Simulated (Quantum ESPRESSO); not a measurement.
# KBr (Fm-3m): phonons by level of theory, part 4 of 4

Wanted: the same phonon run on KBr (Fm-3m) at several levels.

Quantum ESPRESSO 7.5; DFT LDA, scalar-relativistic, plane waves, PseudoDojo norm-conserving pseudopotentials.

So far. Step 11 (Zone-centre analysis, PBE, PseudoDojo NC): With PBE and PseudoDojo NC the highest optical mode lies at 100 cm⁻¹, -22.8 % from the first level, in a cell 16.6 % larger. Step 13 (Modes along a direction of q (0 0 1)): The field moves one mode, from 100 to 151 cm⁻¹; the others stay.

## Step 16: Linear response at Γ, PBEsol, PseudoDojo NC

Level of this step: DFT PBEsol, scalar-relativistic, plane waves, PseudoDojo norm-conserving pseudopotentials (Quantum ESPRESSO).

It starts from a fresh copy of the ground state of step 15.

ph.in reads:

```
phonons
&inputph
   prefix = 'x'
   outdir = './tmp'
   fildyn = 'g.dyn'
   tr2_ph = 1.0d-18
   epsil = .true.
/
0.000000000000 0.000000000000 0.000000000000
```

Launch:

```bash
OMP_NUM_THREADS=1 mpirun -n 4 ph.x -nk 4 -in ph.in > ph.out
```

What it wrote:

```text
[banners, grids, parts of the stress and lines that vanish by symmetry left out]
[banner, memory and clock lines left out]
Program PHONON v.7.5

[...]
Exchange-correlation= PBESOL
                           (   1   4  10   8   0   0   0)
[...]
kinetic-energy cut-off    =      74.0000  Ry
     charge density cut-off    =     296.0000  Ry
     convergence threshold     =      1.0E-18
[...]
Exchange-correlation= PBESOL
                           (   1   4  10   8   0   0   0)
[...]
q = (   0.0000000   0.0000000   0.0000000 )
     49 Sym.Ops. (with q -> -q+G )
     G cutoff =  574.0884  (  40821 G-vectors)     FFT grid: ( 48, 48, 48)
     number of k points=    16
[...]
Mode symmetry, O_h (m-3m)  point group:
[...]
Dielectric constant
[...]
End of electric fields calculation
          Dielectric constant in cartesian axis
          (       2.622115348      -0.000000000      -0.000000000 )
[...]
Ey  (        0.00000        1.12305       -0.00000 )
      Ez  (       -0.00000       -0.00000        1.12305 )
           atom    2  Br    Mean Z*:       -1.12524
      Ex  (       -1.12524        0.00000       -0.00000 )
      Ey  (        0.00000       -1.12524       -0.00000 )
      Ez  (       -0.00000       -0.00000       -1.12524 )
          Effective charges Sum: Mean:       -0.00219
[...]
Effective charges (d Force / dE) in cartesian axis with asr applied:
           atom    1  K     Mean Z*:        1.12414
[...]
atom    2  Br    Mean Z*:       -1.12414
[...]
q = (    0.000000000   0.000000000   0.000000000 )
[...]
freq (    1) =      -0.287212 [THz] =      -9.580354 [cm-1]
     freq (    2) =      -0.287212 [THz] =      -9.580354 [cm-1]
     freq (    3) =      -0.287212 [THz] =      -9.580354 [cm-1]
     freq (    4) =       3.327669 [THz] =     110.999095 [cm-1]
     freq (    5) =       3.327669 [THz] =     110.999095 [cm-1]
     freq (    6) =       3.327669 [THz] =     110.999095 [cm-1]
[...]
Mode symmetry, O_h (m-3m)  point group:
     freq (   1-   3) =         -9.6  [cm-1]   --> T_1u G_15  G_4- I
     freq (   4-   6) =        111.0  [cm-1]   --> T_1u G_15  G_4- I
```

Run time: 2.1 min. Hardware: 4 MPI ranks of Intel Xeon at 2.70GHz, shared host.

Numbers from this step:

```yaml
miss_of_the_charge_sum_rule: 0.002190 e
largest_acoustic_frequency_at_the_zone_centre_before_the_sum_rule: -9.58 cm⁻¹
highest_optical_zone_centre_mode_no_lo_to_term: 111 cm⁻¹
lowest_optical_zone_centre_mode: 111 cm⁻¹
mean_high_frequency_dielectric_constant: 2.622
largest_born_charge_in_size_third_of_the_trace: 1.125 e
```

Born charge (rows field, columns displacement), before the sum rule (e), principal values of the symmetric part by kind of site:

```tsv
atom	atoms with these values	low	middle	high	mean
K1	1	1.12	1.12	1.12	1.12
Br2	1	-1.13	-1.13	-1.13	-1.13
```

In full for K1:

```
1.12 0.00 0.00
0.00 1.12 0.00
0.00 0.00 1.12
```

The acoustic modes at Γ come out as far as 9.6 cm⁻¹ from zero, where they should vanish, a small numerical error; the Born charges miss their sum rule by 0.0022 e, which is good.

## Step 17: Modes with the sum rule, PBEsol, PseudoDojo NC

dynmat.in reads:

```
&input
   fildyn = 'g.dyn'
   asr = 'simple'
   fileig = 'dynmat.eig'
   lperm = .true.
/
```

Launch:

```bash
dynmat.x -in dynmat.in > dynmat.out
```

What it wrote:

```text
[banners, grids, parts of the stress and lines that vanish by symmetry left out]
[banner, memory and clock lines left out]
Program DYNMAT v.7.5

     Reading Dynamical Matrix from file g.dyn
     ...Force constants read
     ...epsilon and Z* read
     A direction for q was not specified:TO-LO splitting will be absent

     Polarizability (A^3 units)
     multiply by 0.649053 for Clausius-Mossotti correction
         9.062133   -0.000000   -0.000000
        -0.000000    9.062133   -0.000000
[...]
IR activities are in (D/A)^2/amu units

# mode   [cm-1]    [THz]      IR
    1     -0.00   -0.0000    0.0000
    2     -0.00   -0.0000    0.0000
    3     -0.00   -0.0000    0.0000
    4    111.71    3.3489    1.1106
    5    111.71    3.3489    1.1106
    6    111.71    3.3489    1.1106

Electronic dielectric permittivity tensor (relative, adimensional)
[...]
... with zone-center polar mode contributions
[...]
0.000000    5.325963    0.000000
         0.000000    0.000000    5.325963
```

The job ended after 0.7 s (1 thread).

Read from the output:

```
highest optical zone-centre mode (no LO-TO term) : 111.7 cm⁻¹
lowest optical zone-centre mode                  : 111.7 cm⁻¹
mean static dielectric constant                  : 5.326
```

Unit eigenvectors of the mass-weighted matrix after the sum rule; no LO-TO term. The modes at Γ (shares of kinetic energy by element, %):

```tsv
mode	frequency (cm⁻¹)	symmetry	K %	Br %
1	0.0	acoustic	33	67
2	0.0	acoustic	33	67
3	0.0	acoustic	33	67
4	111.7	T1u	67	33
5	111.7	T1u	67	33
6	111.7	T1u	67	33
```

With PBEsol and PseudoDojo NC the highest optical mode lies at 112 cm⁻¹, -14.1 % from the first level, in a cell 8.6 % larger.

## Step 18: A frozen mode, PBEsol, PseudoDojo NC

The atoms are moved along one mode, by 0.015 Å at most in any Cartesian component, and the restoring forces give its frequency without the response code: a check of the response kernel of this functional.

frozen.in reads:

```
&control
   calculation = 'scf'
   prefix = 'x'
   outdir = './tmp'
   pseudo_dir = './pseudo'
   tprnfor = .true.
/
&system
   ibrav = 0
   nat = 2
   ntyp = 2
   ecutwfc = 74.0
   occupations = 'fixed'
   nbnd = 10
/
&electrons
   conv_thr = 1.0d-11
   mixing_beta = 0.7
   electron_maxstep = 100
/
ATOMIC_SPECIES
 K      39.0983  K.upf
 Br     79.9040  Br.upf
CELL_PARAMETERS angstrom
     0.000000000    3.274232624    3.274232624
     3.274232624    0.000000000    3.274232624
     3.274232624    3.274232624    0.000000000
ATOMIC_POSITIONS crystal
 K     -0.002290613   0.002290613   0.002290613
 Br     0.501120874   0.498879126   0.498879126
K_POINTS automatic
 6 6 6 0 0 0
```

Launch:

```bash
OMP_NUM_THREADS=1 mpirun -n 4 pw.x -nk 4 -in frozen.in > frozen.out
```

What it wrote:

```text
[banners, grids, parts of the stress and lines that vanish by symmetry left out]
[banner, memory and clock lines left out]
Program PWSCF v.7.5

[...]
kinetic-energy cutoff     =      74.0000  Ry
     charge density cutoff     =     296.0000  Ry
     scf convergence threshold =      1.0E-11
[...]
Exchange-correlation= PBESOL
                           (   1   4  10   8   0   0   0)
[...]
8 Sym. Ops. (no inversion) found
[...]
number of k points=    30
[...]
End of self-consistent calculation
[...]
highest occupied, lowest unoccupied level (ev):     1.1889    5.5292
!    total energy              =     -91.68153256 Ry
[...]
convergence has been achieved in  10 iterations
[...]
atom    1 type  1   force =    -0.00104777    0.00000000   -0.00000000
     atom    2 type  2   force =     0.00104777   -0.00000000    0.00000000
     Total force =     0.001482     Total SCF correction =     0.000002

     XML data file, charge density, pseudopotentials, collected wavefunctions
```

The job ended after 13 s (4 MPI ranks).

Read from the output:

```yaml
frequency_from_the_forces: 111.8 cm⁻¹
frequency_from_linear_response: 111.7 cm⁻¹
```

The forces give 111.8 cm⁻¹ against 111.7 cm⁻¹ from linear response after the sum rule and 111.0 cm⁻¹ before it.

## Step 19: Modes along a direction of q (0 0 1)

dynmat.in reads:

```
&input
   fildyn = 'g.dyn'
   asr = 'simple'
   fileig = 'dynmat.eig'
   q(1) = 0.0
   q(2) = 0.0
   q(3) = 1.0
/
```

Launch:

```bash
dynmat.x -in dynmat.in > dynmat.out
```

What it wrote:

```text
[banner, memory and clock lines left out]
Program DYNMAT v.7.5

     Reading Dynamical Matrix from file g.dyn
     ...Force constants read
     ...epsilon and Z* read

     Polarizability (A^3 units)
     multiply by 0.649053 for Clausius-Mossotti correction
         9.062133   -0.000000   -0.000000
        -0.000000    9.062133   -0.000000
        -0.000000   -0.000000    9.062133

     IR activities are in (D/A)^2/amu units

# mode   [cm-1]    [THz]      IR
    1     -0.00   -0.0000    0.0000
    2     -0.00   -0.0000    0.0000
    3     -0.00   -0.0000    0.0000
    4    111.71    3.3489    1.1106
    5    111.71    3.3489    1.1106
    6    159.20    4.7728    1.1106
```

It took 0.68 s on 1 thread.

This step gave:

```yaml
highest_mode_moved_by_the_lo_to_term: 159.2 cm⁻¹
```

Zone-centre frequencies as printed; negative means imaginary. Modes:

```tsv
mode	frequency (cm⁻¹)
1	0
2	0
3	0
4	111.7
5	111.7
6	159.2
```

The field moves one mode, from 112 to 159 cm⁻¹; the others stay.

## Step 20: All levels side by side

Simple sum rule. Levels:

```tsv
functional	potentials	ecutwfc (Ry)	k mesh	volume (Å³/atom)	pressure (GPa)	gap (eV)	optical mode 1 (cm⁻¹)	optical mode 2 (cm⁻¹)	optical mode 3 (cm⁻¹)	mean ε∞	CPU time (s)
LDA	PseudoDojo norm-conserving	72	6x6x6	32.31	-0.01	4.325	130.1	130.1	130.1	2.766	566.2
PBE	PseudoDojo norm-conserving	74	6x6x6	37.65	0	4.314	100.4	100.4	100.4	2.502	569.1
PBEsol	PseudoDojo norm-conserving	74	6x6x6	35.1	0	4.34	111.7	111.7	111.7	2.622	538.7
```

## Step 21: Results

```yaml
space_group_after_relaxation: Fm-3m
volume_per_atom: 32.3 Å³
gap_on_the_k_mesh: 4.32 eV
highest_optical_zone_centre_mode_no_lo_to_term: 130.1 cm⁻¹
highest_mode_moved_by_the_lo_to_term: 172.3 cm⁻¹
mean_high_frequency_dielectric_constant: 2.77
largest_born_charge_in_size_third_of_the_trace: 1.10 e
mean_static_dielectric_constant: 4.85
imaginary_optical_modes_at_the_zone_centre_first_level_no_q_mesh_in_this_session: none
highest_listed_optical_mode_lda_with_pseudodojo_nc: 130.1 cm⁻¹
highest_listed_optical_mode_pbe_with_pseudodojo_nc: 100.4 cm⁻¹
highest_listed_optical_mode_pbesol_with_pseudodojo_nc: 111.7 cm⁻¹
```

In words: Counted from their means, the levels span 15.3 % in volume and 26.0 % in the highest listed mode. Levels with a larger cell give a softer mode. ε∞ runs from 2.502 to 2.766 over the levels. At the LDA level the optical modes of KBr (Fm-3m) at the zone centre (no LO-TO term) lie at 130 cm⁻¹. Along the directions run, the highest mode that the macroscopic field moves lies at 172 cm⁻¹. Lattice motion raises the mean dielectric constant from 2.766 to 4.852. The Born charge of Br is -1.104 e against a formal charge of -1, somewhat above it. The Lyddane-Sachs-Teller relation holds: (ωLO/ωTO)² is 1.75 and ε₀/ε∞ is 1.75. These are harmonic frequencies at zero temperature: anharmonic shifts and linewidths and thermal expansion are left out.

[Host names and launcher messages were left out of these logs when they were recorded.]

[Logs are printed without paths, hosts, clocks, repeated set-up lines and the standing remarks that a program may print on its own settings, such as how far it seeks lower states.]

[Hosts, paths, dates, database ids (printed as entryN), source tags and the programs' standing remarks are cut or masked in the printed files.]
